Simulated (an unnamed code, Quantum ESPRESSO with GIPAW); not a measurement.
# C_Q, η_Q and the second-order shift of 23Na in NaOH

A plane-wave PAW calculation (PBEsol, the unnamed code) gives this electric field gradient, in 10²¹ V/m² and Cartesian axes, at one Na site of NaOH (atom 1; NaO5; site symmetry m):

```
     -0.6133        0.0000       -0.1597
      0.0000       -0.8580        0.0000
     -0.1597        0.0000        1.4713
```

23Na has spin 3/2, Q = 0.104 barn and |γ|/2π = 11.2688 MHz/T. The cell is the P2_1/m form of a database entry, atoms relaxed, static and at 0 K. The PAW files were made for PBE.

**Task.** Find C_Q, η_Q and ν_Q, and the shift and width of the central transition under fast MAS at 9.4 T and 20 T.

1. The tensor is symmetric and traceless. Its eigenvalues, ordered by size, are V_xx = -0.6255, V_yy = -0.8580 and V_zz = 1.4835.

2. η_Q = (V_xx − V_yy)/V_zz = 0.157.

3. C_Q = eQV_zz/h. One unit of 10²¹ V/m² with one barn gives 24.18 MHz, so C_Q = 24.18 × 0.104 × 1.4835 = 3.730 MHz. A spectrum shows its size, not its sign.

4. ν_Q = 3C_Q/[2I(2I−1)] = 1.865 MHz in size, and P_Q = |C_Q|√(1 + η²/3) = 3.746 MHz.

5. The resonances lie at ν0 = 105.93 and 225.38 MHz, so ν_Q/ν0 is 0.018 at most and second order holds. The centre of gravity moves by δ_Q = −(3/40)(P_Q/ν0)² F × 10⁶ ppm, with F = [I(I+1) − 3/4]/[I²(2I−1)²] = 0.3333: -31.3 ppm at 9.4 T and -6.91 ppm at 20 T.

6. Summing the second-order term over orientations gives a full width of 69.9 ppm (7.4 kHz) and 15.5 ppm (3.5 kHz). In ppm both fall as 1/B²: (9.4/20)² = 0.221. The spinning rate must pass the static width for this shape to show cleanly.

Cost of the run (unnamed code, SCF and fields at the nuclei, PBEsol, NaHO, 6 atoms, k-mesh 7×7×4, cutoff 420 eV): 0.89 s of wall time on 4 threads of Arm Neoverse V1, shared host.

[Banner, clock, file and message-heading lines were taken out of the pw.x and gipaw.x logs.]

[Logs are printed without paths, hosts, clocks, repeated set-up lines and the standing remarks that a program may print on its own settings, such as how far it seeks lower states.]

[Hosts, paths, dates, database ids (printed as entryN), source tags and the programs' standing remarks are cut or masked in the printed files.]

[This study's Quantum ESPRESSO runs used a patched development version (8.0dev).]
